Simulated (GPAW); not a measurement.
# Near-edge structure at the O K edge of NaHO (P2_1), part 2 of 3

Aim: the near-edge shape at the O K edge of NaHO (P2_1), and what the core hole does to it.

GPAW 26.7.0; X-ray absorption from dipole matrix elements to empty bands, plane-wave PAW LDA.

So far. Step 2 (The field without a hole): The mesh shows a gap of 3.43 eV, so the hole is first treated in a charged cell, without the excited electron. Step 3 (Spectrum without a core hole, O atom 3): Main maxima below 24 eV (height): 6.8 eV (2.47), 13.3 eV (1.03) and 20.9 eV (1.11). A K edge sees empty p states on the absorber.

## 5. Spectrum with FCH, O atom 3

The holes are 4.8 Å apart. In GPAW the data set carries the hole's charge, so charge=0 means a charged cell and charge=-1 a neutral one. The excited electron is left out and a uniform background balances the charge. After the field has converged, empty bands are computed with the density fixed and the dipole matrix elements are summed.

Contents of xas.py:

```python
import numpy as np
from ase import Atoms
from ase.parallel import parprint, paropen
from gpaw import GPAW, PW, FermiDirac, Mixer, MixerDif, setup_paths
from gpaw.test import gen
setup_paths.insert(0, '.')
gen('O', name='fch1s', xcname='LDA', corehole=(1, 0, 1), write_xml=True)
from gpaw.mpi import world
world.barrier()

atoms = Atoms('Na4O4H4',
    cell=[[-3.42586997, 3.3464428, 0],
     [-3.42586997, -3.3464428, 0],
     [1.85124672, 0, 5.05565968]],
    scaled_positions=[[0.07522427, 0.77862093, 0.69438083],
     [0.57522427, 0.27862093, 0.69438083],
     [0.47137907, 0.67477572, 0.30561917],
     [0.97137907, 0.17477572, 0.30561917],
     [0.93892385, 0.66512115, 0.23872416],
     [0.43892385, 0.16512114, 0.23872416],
     [0.58487886, 0.81107615, 0.76127584],
     [0.08487885, 0.31107615, 0.76127584],
     [0.98244862, 0.55289468, 0.07654379],
     [0.48244862, 0.05289468, 0.07654379],
     [0.69710532, 0.76755138, 0.92345621],
     [0.19710532, 0.26755138, 0.92345621]],
    pbc=True)
atoms.calc = calc = GPAW(legacy_gpaw=True, mode=PW(500, force_complex_dtype=True), xc='LDA', setups={4: 'fch1s'},
    kpts={'size': (4, 4, 4), 'gamma': True}, occupations=FermiDirac(0.02),
    charge=0, mixer=Mixer(0.1, 5, 50), maxiter=150,
    convergence={'density': 0.0001, 'eigenstates': 1e-6}, txt='scf.txt')
energy = atoms.get_potential_energy() + calc.get_reference_energy()
ef = calc.get_fermi_level()
out = dict(energy=energy, fermi=ef, forces=atoms.get_forces().tolist())
parprint(f'all-electron energy {energy:.4f} eV, Fermi level {ef:.4f} eV')
ev = np.array([[calc.get_eigenvalues(k, s) for k in range(len(calc.get_ibz_k_points()))] for s in range(calc.get_number_of_spins())])
out['homo'], out['lumo'], out['counts'] = ev[ev < ef].max(), ev[ev > ef].min(), sorted(set((ev < ef).sum((0, 2)).tolist()))
out['filled'] = (ev[:, 0] < ef).sum(1).tolist()

from ase.units import Ha
from gpaw.xas import dipole_matrix_elements
nb = int(calc.get_number_of_electrons() / 2) + 72
top, nb = nb, nb + 8 + nb // 12
nscf = calc.fixed_density(kpts={'size': (5, 5, 5), 'gamma': True}, nbands=nb,
    convergence={'bands': top, 'eigenstates': 5e-3}, maxiter=60, txt='nscf.txt')
cell = atoms.cell.array
ops = [cell.T @ U.T @ np.linalg.inv(cell.T) for U in nscf.wfs.kd.symmetry.op_scc]
filled = [28]  # bands filled in the ground state, by spin
E = np.arange(-6, 34, 0.1)
fwhm = np.interp(E, [4, 25], [0.9, 3.5])
Y, X, zero, highest = 0, 0, 1e9, 1e9
for spin in range(nscf.get_number_of_spins()):
    wfs = nscf.wfs
    mine = wfs.bd.get_slice()  # this rank's bands
    A = dipole_matrix_elements(wfs.setups[4])
    eps = np.zeros((wfs.kd.nibzkpts, nb))
    d = np.zeros((3, A.shape[1], wfs.kd.nibzkpts, nb), complex)
    for kpt in wfs.kpt_u:
        if kpt.s == spin and 4 in kpt.P_ani:
            eps[kpt.k, mine] = kpt.eps_n * Ha
            d[:, :, kpt.k, mine] = (kpt.weight * wfs.nspins / 2) ** 0.5 * np.inner(A, kpt.P_ani[4])
    world.sum(eps)
    world.sum(d)
    T = np.einsum('amkn,bmkn->abkn', d, d.conj()).real
    T = sum(np.einsum('ai,ijkn,bj->abkn', R, T, R) for R in ops) / len(ops)
    empty = np.ones_like(eps, bool) & (np.arange(nb) >= filled[spin])
    zero, highest = min(zero, eps[empty].min()), min(highest, eps[:, top - 1].min())
    lines = [(eps, T, empty)] if spin == 0 else lines + [(eps, T, empty)]
for eps, T, empty in lines:
    f = np.einsum('aakn->akn', T).reshape(3, -1)
    x = eps.ravel() - zero
    w = np.interp(x, E, fwhm) / 2.35482
    g = np.exp(-0.5 * ((E[:, None] - x) / w) ** 2) / (w * (2 * np.pi) ** 0.5)
    Y = Y + (f * empty.ravel()) @ g.T
    X = X + (f * ~empty.ravel()) @ g.T
out.update(E=E.round(2).tolist(), xas=Y.tolist(), xes=X.tolist(), zero=zero, valid=highest - zero, nk=len(eps), nb=nb)
for i in range(0, len(E), 10):
    parprint(f'{E[i]:7.2f}', *(f'{v:10.3e}' for v in Y[:, i]))
import json
with paropen('out.json', 'w') as f:
    json.dump(out, f)
```

On the command line:

```bash
$ OMP_NUM_THREADS=1 mpirun -n 4 gpaw python xas.py
```

Numbers of over 12 decimals in the logs are rounded to 6 here.

What it wrote:

```text
Input parameters:
  convergence: {density: 0.0001,
                eigenstates: 1e-06}
  kpts: {gamma: True,
         size: (4, 4, 4)}
  maxiter: 150
  mixer: {backend: pulay,
          beta: 0.1,
          method: separate,
          nmaxold: 5,
          weight: 50}
  mode: {ecut: 500.0,
         force_complex_dtype: True,
         name: pw}
  occupations: {fixmagmom: False,
                name: fermi-dirac,
                width: 0.02}
  setups: {4: fch1s}

Initialize ...

[... PAW data sets ...]

Reference energy: -25204.315558  # eV

Spin-paired calculation

[... convergence settings ...]
Symmetries present (total): 1
  [... symmetry matrices ...]

64 k-points: 4 x 4 x 4 Monkhorst-Pack grid + [1/8,1/8,1/8]
36 k-points in the irreducible part of the Brillouin zone
       k-points in crystal coordinates                weights
   0:     0.00000000    0.00000000    0.00000000          1/64
   1:     0.00000000    0.00000000    0.25000000          2/64
   2:     0.00000000    0.00000000    0.50000000          1/64
   3:     0.00000000    0.25000000   -0.25000000          2/64
   4:     0.00000000    0.25000000    0.00000000          2/64
   5:     0.00000000    0.25000000    0.25000000          2/64
   6:     0.00000000    0.25000000    0.50000000          2/64
   7:     0.00000000    0.50000000    0.00000000          1/64
   8:     0.00000000    0.50000000    0.25000000          2/64
   9:     0.00000000    0.50000000    0.50000000          1/64
          ...
  35:     0.50000000    0.50000000    0.50000000          1/64

Wave functions: Plane wave expansion
  Cutoff energy: 500.000 eV
  Number of coefficients (min, max): 2928, 2972
  Pulay-stress correction: 0.000000 eV/Ang^3 (de/decut=0.000000)
  Using FFTW library
  Wavefunction extrapolation:
    Improved wavefunction reuse through dual PAW basis

Occupation numbers: Fermi-Dirac:
  width: 0.0200  # eV

Eigensolver
   Davidson(niter=2)

Densities:
  Coarse grid: 25*25*28 grid
  Fine grid: 50*50*56 grid
  Total Charge: 1.000000

Density mixing:
  Method: separate
  Backend: pulay
  Linear mixing parameter: 0.1
  old densities: 5
  Width of damping distribution: 1.1
  Damping of long wavelength oscillations: 50

[... Hamiltonian set-up ...]
Number of atoms: 12
Number of atomic orbitals: 48
Number of bands in calculation: 38
Number of valence electrons: 56
Bands to converge: occupied

... initialized

Initializing position-dependent things.

Density initialized from atomic densities
Creating initial wave functions:
  38 bands from LCAO basis set

             H    Na  H
             O       O
               NNa
          O       O
          H  Na   H

Atomic positions and initial magnetic moments

Positions:
   0 Na    -1.639692   -2.353877    3.510553    ( 0.0000,  0.0000,  0.0000)
   1 Na    -1.639692    0.992566    3.510553    ( 0.0000,  0.0000,  0.0000)
   2 Na    -3.360801   -0.680655    1.545107    ( 0.0000,  0.0000,  0.0000)
   3 Na    -3.360801    2.665788    1.545107    ( 0.0000,  0.0000,  0.0000)
   4 O     -5.053312    0.916265    1.206908    ( 0.0000,  0.0000,  0.0000)
   5 O     -1.627442    0.916265    1.206908    ( 0.0000,  0.0000,  0.0000)
   6 O     -3.373051   -0.756956    3.848752    ( 0.0000,  0.0000,  0.0000)
   7 O      0.052819   -0.756956    3.848752    ( 0.0000,  0.0000,  0.0000)
   8 H     -5.118185    1.437478    0.386979    ( 0.0000,  0.0000,  0.0000)
   9 H     -1.692315    1.437478    0.386979    ( 0.0000,  0.0000,  0.0000)
  10 H     -3.308178   -0.235744    4.668680    ( 0.0000,  0.0000,  0.0000)
  11 H      0.117692   -0.235744    4.668680    ( 0.0000,  0.0000,  0.0000)

Unit cell:
           periodic     x           y           z      points  spacing
  1. axis:    yes   -3.425870    3.346443    0.000000    25     0.1855
  2. axis:    yes   -3.425870   -3.346443    0.000000    25     0.1855
  3. axis:    yes    1.851247    0.000000    5.055660    28     0.1806

  Lengths:   4.789078   4.789078   5.383940
  Angles:  104.239197 104.239197  88.656107

Effective grid spacing dv^(1/3) = 0.1878

iter:   1   -83.746130
iter:   2   -81.133078   -1.15  -1.03
iter:   3   -77.639689   -1.13  -1.11
iter:   4   -77.318319   -2.11  -1.34
iter:   5   -77.197869   -2.18  -1.50
iter:   6   -77.162631   -2.51  -2.11
iter:   7   -77.159665   -4.12  -2.37
iter:   8   -77.152933c  -3.51  -2.39
iter:   9   -77.156084c  -3.60  -2.71
iter:  10   -77.151751c  -4.05  -2.58
iter:  11   -77.151573c  -4.64  -3.06
iter:  12   -77.151538c  -5.87  -3.44
iter:  13   -77.151526c  -6.30c -3.61
iter:  14   -77.151515c  -6.44c -3.73
iter:  15   -77.151512c  -6.91c -3.92
iter:  16   -77.151510c  -7.26c -4.00c

Converged after 16 iterations.

Dipole moment: (-0.220296, 2.363859, -0.765412) |e|*Ang

Energy contributions relative to reference atoms: (reference = -25204.315558)

Kinetic:        +52.482325
Potential:      -67.382160
External:        +0.000000
XC:             -62.213758
Entropy (-ST):   -0.000000
Local:           -0.037917
SIC:             +0.000000
--------------------------
Free energy:    -77.151510
Extrapolated:   -77.151510

Showing only first 2 kpts
 Kpt  Band  Eigenvalues  Occupancy
  0    26     -0.10934    2.00000
  0    27      0.07291    2.00000
  0    28      3.10177    0.00000
  0    29      8.17073    0.00000

  1    26     -0.19004    2.00000
  1    27      0.10380    2.00000
  1    28      3.70585    0.00000
[...]
Fermi level: 0.60514

Gap: 2.965 eV
Transition (v -> c):
  (s=0, k=2, n=27, [0.00, 0.00, 0.50]) -> (s=0, k=0, n=28, [0.00, 0.00, 0.00])
Direct/indirect transitions are different
Direct gap: 3.029 eV
Transition at: (s=0, k=0, n=27, [0.00, 0.00, 0.00])

Forces in eV/Ang:
  0 Na   -0.11130    0.02592    0.38720
  1 Na    0.12952    0.03694   -0.23187
  2 Na   -0.04355    0.07114    0.27590
  3 Na    0.03653    0.04677    0.23859
  4 O     0.02232   -0.14695    0.61626
  5 O     0.06843   -0.53569    0.73150
  6 O    -0.05317   -0.13632   -0.20921
  7 O     0.01315   -1.41970    0.20352
  8 H    -0.09646    0.88237   -1.61368
  9 H    -0.04660    0.35391   -0.99164
 10 H     0.04529   -0.06711   -0.08594
 11 H     0.03322    0.89340    0.68508
Scalar-relativistic atomic LDA calculation for O (Oxygen, Z=8)
Core hole in 1s state (1s occupation: 1.0)
300 radial gridpoints.
|------------------------------------------------|
|------------------------------------------------|
[... the atom generator's iteration count ...]

Energy contributions:
-------------------------
Kinetic:      +54.046737
XC:            -5.876031
Potential:   -102.458324
-------------------------
Total:        -54.287618

state      eigenvalue         ekin         rmax
-----------------------------------------------
1s^1.0 :   -21.731873    30.611423        0.127
2s^2.0 :    -1.594915     4.066245        0.801
2p^4.0 :    -1.067100     3.825706        0.682
-----------------------------------------------
(units: Bohr and Hartree)

Generating PAW setup
Kinetic energy of the core from tauc = 30.636371
Cutoffs:
rc(s)=1.300
rc(p)=1.130
rc(d)=1.170
rc(vbar)=1.300
rc(comp)=1.260
rc(nct)=1.300

Kinetic energy of the core states: 30.611423
Charge: 1.0
Core electrons: 1.0
Valence electrons: 6.0
Pseudo-core charge: 0.000198
Shape function alpha=6.299
Pseudo-electron charge 5.280306
state    eigenvalue         norm
--------------------------------
2s(2) :    -1.594915     1.065643
*s    :    -0.594915
2p(4) :    -1.067100     0.787205
*p    :    -0.067100
*d    :     0.000000
--------------------------------

Diagonalizing with gridspacing h=0.050

state   all-electron     PAW
-------------------------------
2s:      -1.594915    -1.596334
2p:      -1.067100    -1.073375
*d:                   -0.060686
*f:                   -0.013559
-------------------------------
all-electron energy -25281.4671 eV, Fermi level 0.6051 eV
[...]
31.00  3.589e-05  5.034e-05  3.779e-05
  32.00  3.826e-05  5.008e-05  4.021e-05
  33.00  3.955e-05  4.676e-05  3.978e-05
```

It took 89 s on 4 MPI ranks of AMD EPYC 7R43, shared host; peak memory 0.41 GiB; 5.9 min of CPU time.

The O K spectrum, O atom 3, full core hole (charged cell) (energy from the lowest empty level; intensity scaled to a mean of 1 over the first 20 eV; polarised curves are means over the symmetry-equivalent atoms):

| E (eV) | isotropic | ε ∥ x | ε ∥ y | ε ∥ z |
| --- | --- | --- | --- | --- |
| -2.0 | 0.00 | 0.00 | 0.00 | 0.00 |
| -1.4 | 0.00 | 0.00 | 0.00 | 0.00 |
| -0.8 | 0.00 | 0.00 | 0.00 | 0.00 |
| -0.2 | 0.01 | 0.00 | 0.01 | 0.02 |
| 0.4 | 0.08 | 0.03 | 0.06 | 0.14 |
| 1.0 | 0.22 | 0.08 | 0.16 | 0.43 |
| 1.6 | 0.55 | 0.19 | 0.41 | 1.05 |
| 2.2 | 0.89 | 0.24 | 0.67 | 1.77 |
| 2.8 | 0.88 | 0.49 | 0.86 | 1.30 |
| 3.4 | 1.37 | 1.19 | 1.51 | 1.41 |
| 4.0 | 1.82 | 1.60 | 1.55 | 2.30 |
| 4.6 | 2.27 | 1.77 | 1.87 | 3.17 |
| 5.2 | 2.27 | 1.23 | 2.16 | 3.43 |
| 5.8 | 2.49 | 1.28 | 2.99 | 3.19 |
| 6.4 | 2.15 | 1.43 | 2.67 | 2.35 |
| 7.0 | 1.54 | 1.29 | 1.79 | 1.56 |
| 7.6 | 1.15 | 1.10 | 1.35 | 1.01 |
| 8.2 | 0.82 | 0.80 | 1.02 | 0.64 |
| 8.8 | 0.62 | 0.54 | 0.81 | 0.51 |
| 9.4 | 0.60 | 0.54 | 0.72 | 0.55 |
| 10.0 | 0.61 | 0.68 | 0.52 | 0.63 |
| 10.6 | 0.65 | 0.86 | 0.39 | 0.72 |
| 11.2 | 0.69 | 0.96 | 0.39 | 0.73 |
| 11.8 | 0.73 | 0.99 | 0.46 | 0.73 |
| 12.4 | 0.80 | 1.00 | 0.59 | 0.80 |
| 13.0 | 0.87 | 0.95 | 0.75 | 0.92 |
| 13.6 | 0.90 | 0.84 | 0.86 | 1.01 |
| 14.2 | 0.87 | 0.73 | 0.87 | 1.01 |
| 14.8 | 0.81 | 0.66 | 0.81 | 0.96 |
| 15.4 | 0.76 | 0.65 | 0.73 | 0.89 |
| 16.0 | 0.72 | 0.68 | 0.65 | 0.81 |
| 16.6 | 0.69 | 0.74 | 0.60 | 0.73 |
| 17.2 | 0.70 | 0.82 | 0.60 | 0.67 |
| 17.8 | 0.75 | 0.93 | 0.68 | 0.65 |
| 18.4 | 0.84 | 1.03 | 0.81 | 0.69 |
| 19.0 | 0.94 | 1.10 | 0.95 | 0.78 |
| 19.6 | 1.01 | 1.12 | 1.03 | 0.89 |
| 20.2 | 1.04 | 1.09 | 1.05 | 1.00 |
| 20.8 | 1.03 | 1.02 | 1.00 | 1.07 |
| 21.4 | 0.99 | 0.92 | 0.95 | 1.10 |
| 22.0 | 0.94 | 0.82 | 0.90 | 1.10 |
| 22.6 | 0.90 | 0.73 | 0.88 | 1.09 |
| 23.2 | 0.87 | 0.67 | 0.85 | 1.09 |
| 23.8 | 0.85 | 0.64 | 0.83 | 1.08 |
| 24.4 | 0.83 | 0.63 | 0.80 | 1.07 |
| 25.0 | 0.81 | 0.63 | 0.76 | 1.03 |
| 25.6 | 0.77 | 0.62 | 0.71 | 0.97 |
| 26.2 | 0.71 | 0.59 | 0.65 | 0.89 |
| 26.8 | 0.64 | 0.55 | 0.59 | 0.79 |
| 27.4 | 0.58 | 0.49 | 0.55 | 0.70 |
| 28.0 | 0.54 | 0.45 | 0.54 | 0.61 |
| 28.6 | 0.52 | 0.44 | 0.56 | 0.55 |
| 29.2 | 0.52 | 0.44 | 0.61 | 0.52 |
| 29.8 | 0.55 | 0.47 | 0.66 | 0.51 |
| 30.4 | 0.58 | 0.50 | 0.71 | 0.53 |
| 31.0 | 0.61 | 0.53 | 0.74 | 0.56 |
| 31.6 | 0.63 | 0.55 | 0.75 | 0.58 |

Main maxima below 24 eV (height): 5.8 eV (2.49), 13.5 eV (0.90) and 20.3 eV (1.04). 

The hole costs E(hole) − E(ground) = 531.86 eV, and the lowest empty level of the hole cell on the spectrum's mesh lies at 3.10 eV, which puts the zero at 534.96 eV. One term is added: -8.83 eV, since the hole is spin-paired here and a spin-polarised one costs that much less in the free atom (computed apart). The photon energy is then 526.13 eV. The functional and the charged cell's background leave an error in such absolute values: in the free atom LDA prices this hole 4.1 eV below PBE (computed apart), and PBE is itself good to a few eV.

## 6. Excitation energy, O atom 3

With the excited electron kept in the cell the system stays neutral, and the energy difference is an excitation energy by itself. In a small cell that electron takes up a good share of the lowest empty band, or all of one, which shifts the value from the true onset.

Changed against the first core-hole run: core hole to XCH, with the smearing that suits a partly filled band.

Contents of scf.py:

```python
import numpy as np
from ase import Atoms
from ase.parallel import parprint, paropen
from gpaw import GPAW, PW, FermiDirac, Mixer, MixerDif, setup_paths
from gpaw.test import gen
setup_paths.insert(0, '.')
gen('O', name='fch1s', xcname='LDA', corehole=(1, 0, 1), write_xml=True)
from gpaw.mpi import world
world.barrier()

atoms = Atoms('Na4O4H4',
    cell=[[-3.42586997, 3.3464428, 0],
     [-3.42586997, -3.3464428, 0],
     [1.85124672, 0, 5.05565968]],
    scaled_positions=[[0.07522427, 0.77862093, 0.69438083],
     [0.57522427, 0.27862093, 0.69438083],
     [0.47137907, 0.67477572, 0.30561917],
     [0.97137907, 0.17477572, 0.30561917],
     [0.93892385, 0.66512115, 0.23872416],
     [0.43892385, 0.16512114, 0.23872416],
     [0.58487886, 0.81107615, 0.76127584],
     [0.08487885, 0.31107615, 0.76127584],
     [0.98244862, 0.55289468, 0.07654379],
     [0.48244862, 0.05289468, 0.07654379],
     [0.69710532, 0.76755138, 0.92345621],
     [0.19710532, 0.26755138, 0.92345621]],
    pbc=True)
atoms.calc = calc = GPAW(legacy_gpaw=True, mode=PW(500, force_complex_dtype=True), xc='LDA', setups={4: 'fch1s'},
    kpts={'size': (4, 4, 4), 'gamma': True}, occupations=FermiDirac(0.04),
    charge=-1, mixer=Mixer(0.1, 5, 50), maxiter=150,
    convergence={'density': 0.0001, 'eigenstates': 1e-6}, txt='scf.txt')
energy = atoms.get_potential_energy() + calc.get_reference_energy()
ef = calc.get_fermi_level()
out = dict(energy=energy, fermi=ef, forces=atoms.get_forces().tolist())
parprint(f'all-electron energy {energy:.4f} eV, Fermi level {ef:.4f} eV')
ev = np.array([[calc.get_eigenvalues(k, s) for k in range(len(calc.get_ibz_k_points()))] for s in range(calc.get_number_of_spins())])
out['homo'], out['lumo'], out['counts'] = ev[ev < ef].max(), ev[ev > ef].min(), sorted(set((ev < ef).sum((0, 2)).tolist()))
out['filled'] = (ev[:, 0] < ef).sum(1).tolist()
import json
with paropen('out.json', 'w') as f:
    json.dump(out, f)
```

On the command line:

```bash
$ OMP_NUM_THREADS=1 mpirun -n 4 gpaw python scf.py
```

What it wrote:

```text
Input parameters:
  charge: -1
  convergence: {density: 0.0001,
                eigenstates: 1e-06}
  kpts: {gamma: True,
         size: (4, 4, 4)}
  maxiter: 150
  mixer: {backend: pulay,
          beta: 0.1,
          method: separate,
          nmaxold: 5,
          weight: 50}
  mode: {ecut: 500.0,
         force_complex_dtype: True,
         name: pw}
  occupations: {fixmagmom: False,
[...]
--------------------------------
2s(2) :    -1.594915     1.065643
*s    :    -0.594915
2p(4) :    -1.067100     0.787205
*p    :    -0.067100
*d    :     0.000000
--------------------------------

Diagonalizing with gridspacing h=0.050

state   all-electron     PAW
-------------------------------
2s:      -1.594915    -1.596334
2p:      -1.067100    -1.073375
*d:                   -0.060686
*f:                   -0.013559
-------------------------------
all-electron energy -25277.1525 eV, Fermi level 4.9877 eV
[key lines of the parts left out:]
Converged after 12 iterations.
Dipole moment: (-0.123148, 2.402882, -0.626623) |e|*Ang
Free energy:    -72.838675
Fermi level: 4.98770
```

It took 20 s on 4 MPI ranks; peak memory 0.24 GiB.

The total-energy difference is 536.18 eV. With the free-atom term of -8.83 eV for this edge, the photon energy is 527.35 eV.

## 7. Cell without a hole, the energy reference

The cell and mesh change for the next run, so it gets a reference energy of its own.

Contents of scf.py:

```python
import numpy as np
from ase import Atoms
from ase.parallel import parprint, paropen
from gpaw import GPAW, PW, FermiDirac, Mixer, MixerDif, setup_paths
from gpaw.test import gen
setup_paths.insert(0, '.')
gen('O', name='nch1s', xcname='LDA', corehole=(1, 0, 0), write_xml=True)
from gpaw.mpi import world
world.barrier()

atoms = Atoms('Na2O2H2',
    cell=[[0, -3.3464428, 0],
     [-3.42586997, 0, 0],
     [1.57462326, 0, -5.05565968]],
    scaled_positions=[[0.70339665, 0.15946437, 0.30561917],
     [0.20339665, 0.84053563, 0.69438083],
     [0.72619729, 0.36532084, 0.76127584],
     [0.22619729, 0.63467916, 0.23872416],
     [0.57044606, 0.45879951, 0.92345621],
     [0.07044606, 0.54120049, 0.07654379]],
    pbc=True)
atoms.calc = calc = GPAW(legacy_gpaw=True, mode=PW(500, force_complex_dtype=True), xc='LDA', setups={2: 'nch1s'},
    kpts={'size': (5, 6, 4), 'gamma': True}, occupations=FermiDirac(0.02),
    charge=0, mixer=Mixer(0.1, 5, 50), maxiter=150,
    convergence={'density': 0.0001, 'eigenstates': 1e-6}, txt='scf.txt')
energy = atoms.get_potential_energy() + calc.get_reference_energy()
ef = calc.get_fermi_level()
out = dict(energy=energy, fermi=ef, forces=atoms.get_forces().tolist())
parprint(f'all-electron energy {energy:.4f} eV, Fermi level {ef:.4f} eV')
ev = np.array([[calc.get_eigenvalues(k, s) for k in range(len(calc.get_ibz_k_points()))] for s in range(calc.get_number_of_spins())])
out['homo'], out['lumo'], out['counts'] = ev[ev < ef].max(), ev[ev > ef].min(), sorted(set((ev < ef).sum((0, 2)).tolist()))
out['filled'] = (ev[:, 0] < ef).sum(1).tolist()
import json
with paropen('out.json', 'w') as f:
    json.dump(out, f)
```

What it wrote:

```text
Input parameters:
  convergence: {density: 0.0001,
                eigenstates: 1e-06}
  kpts: {gamma: True,
         size: (5, 6, 4)}
  maxiter: 150
  mixer: {backend: pulay,
          beta: 0.1,
          method: separate,
          nmaxold: 5,
          weight: 50}
  mode: {ecut: 500.0,
         force_complex_dtype: True,
         name: pw}
  occupations: {fixmagmom: False,
                name: fermi-dirac,
[...]
--------------------------------
2s(2) :    -0.872866     1.079797
*s    :     0.127134
2p(4) :    -0.337925     0.876472
*p    :     0.662075
*d    :     0.000000
--------------------------------

Diagonalizing with gridspacing h=0.050

state   all-electron     PAW
-------------------------------
2s:      -0.872866    -0.873954
2p:      -0.337925    -0.341740
*d:                    0.050276
*f:                    0.077289
-------------------------------
all-electron energy -12906.6655 eV, Fermi level 0.3753 eV
[key lines of the parts left out:]
Converged after 11 iterations.
Dipole moment: (0.000000, 1.696960, 0.000000) |e|*Ang
Free energy:    -29.174366
Fermi level: 0.37531
```

It took 12 s on 4 MPI ranks; peak memory 0.19 GiB; 46 s of CPU time.

(Part 2 of 3 ends here.)

[Banner, clock and machine lines of the logs are left out without a mark of their own.]

[Logs are printed without paths, hosts, clocks, repeated set-up lines and the standing remarks that a program may print on its own settings, such as how far it seeks lower states.]

[Hosts, paths, dates, database ids (printed as entryN), source tags and the programs' standing remarks are cut or masked in the printed files.]

[Lists of maxima count a maximum above −3 eV only where it reaches 4 % of the highest in the window and stands out from its surroundings by 2 % of it (1.5 % where it reaches 55 %); shoulders and weaker maxima are passed over, and of the rest the first, up to two pre-edge ones and the few strongest are named.]
